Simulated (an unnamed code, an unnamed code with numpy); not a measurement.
```json
{"subject": "Band extrema and thermoelectric coefficients of TlBr", "lattice_ang": [[3.98, 0.0, 0.0], [0.0, 3.98, 0.0], [0.0, 0.0, 3.98]], "atoms": [["Tl", 0.0, 0.0, 0.0], ["Br", 0.5, 0.5, 0.5]], "method": "DFT PBE, scalar-relativistic, plane waves, PseudoDojo norm-conserving pseudopotentials", "program": "unnamed code and the unnamed code with numpy post-processing", "settings_of_one_run": "cutoff 820 eV, 8×8×8 k-mesh, Gaussian occupations, smearing width 0.01 eV, PAW set nc", "cost": "6 runs, 49 s in all on 4 threads of Intel Xeon at 2.50GHz (Skylake/Cascade Lake), shared host (the runs of this entry)", "notes": "Semilocal functionals usually give gaps that are too small, and light masses that are too light along with them. Spin–orbit coupling is left out, which can shift and split bands of the heavier elements. The cell is held at the given size, where this functional leaves a pressure of 1.2 GPa; gaps, masses and elastic constants belong to that cell.", "results": {"gap": "1.864 eV, direct", "valence_band_maximum": "X", "conduction_band_minimum": "X", "electron_masses_m": "0.162, 0.226, 0.226", "electron_valleys": "3", "hole_masses_m": "0.258, 0.474, 0.474", "hole_valleys": "3", "seebeck_coefficient_at_300_k_n_type_1e19_cm_minus3_x_y_z": "-195, -195, -195 µV/K", "seebeck_coefficient_at_300_k_p_type_1e19_cm_minus3_x_y_z": "285, 285, 285 µV/K"}}
```

[Launcher and loader lines and one remark on files are left out of these logs.]

[Logs are printed without paths, hosts, clocks, repeated set-up lines and the standing remarks that a program may print on its own settings, such as how far it seeks lower states.]

[Hosts, paths, dates, database ids (printed as entryN), source tags and the programs' standing remarks are cut or masked in the printed files.]
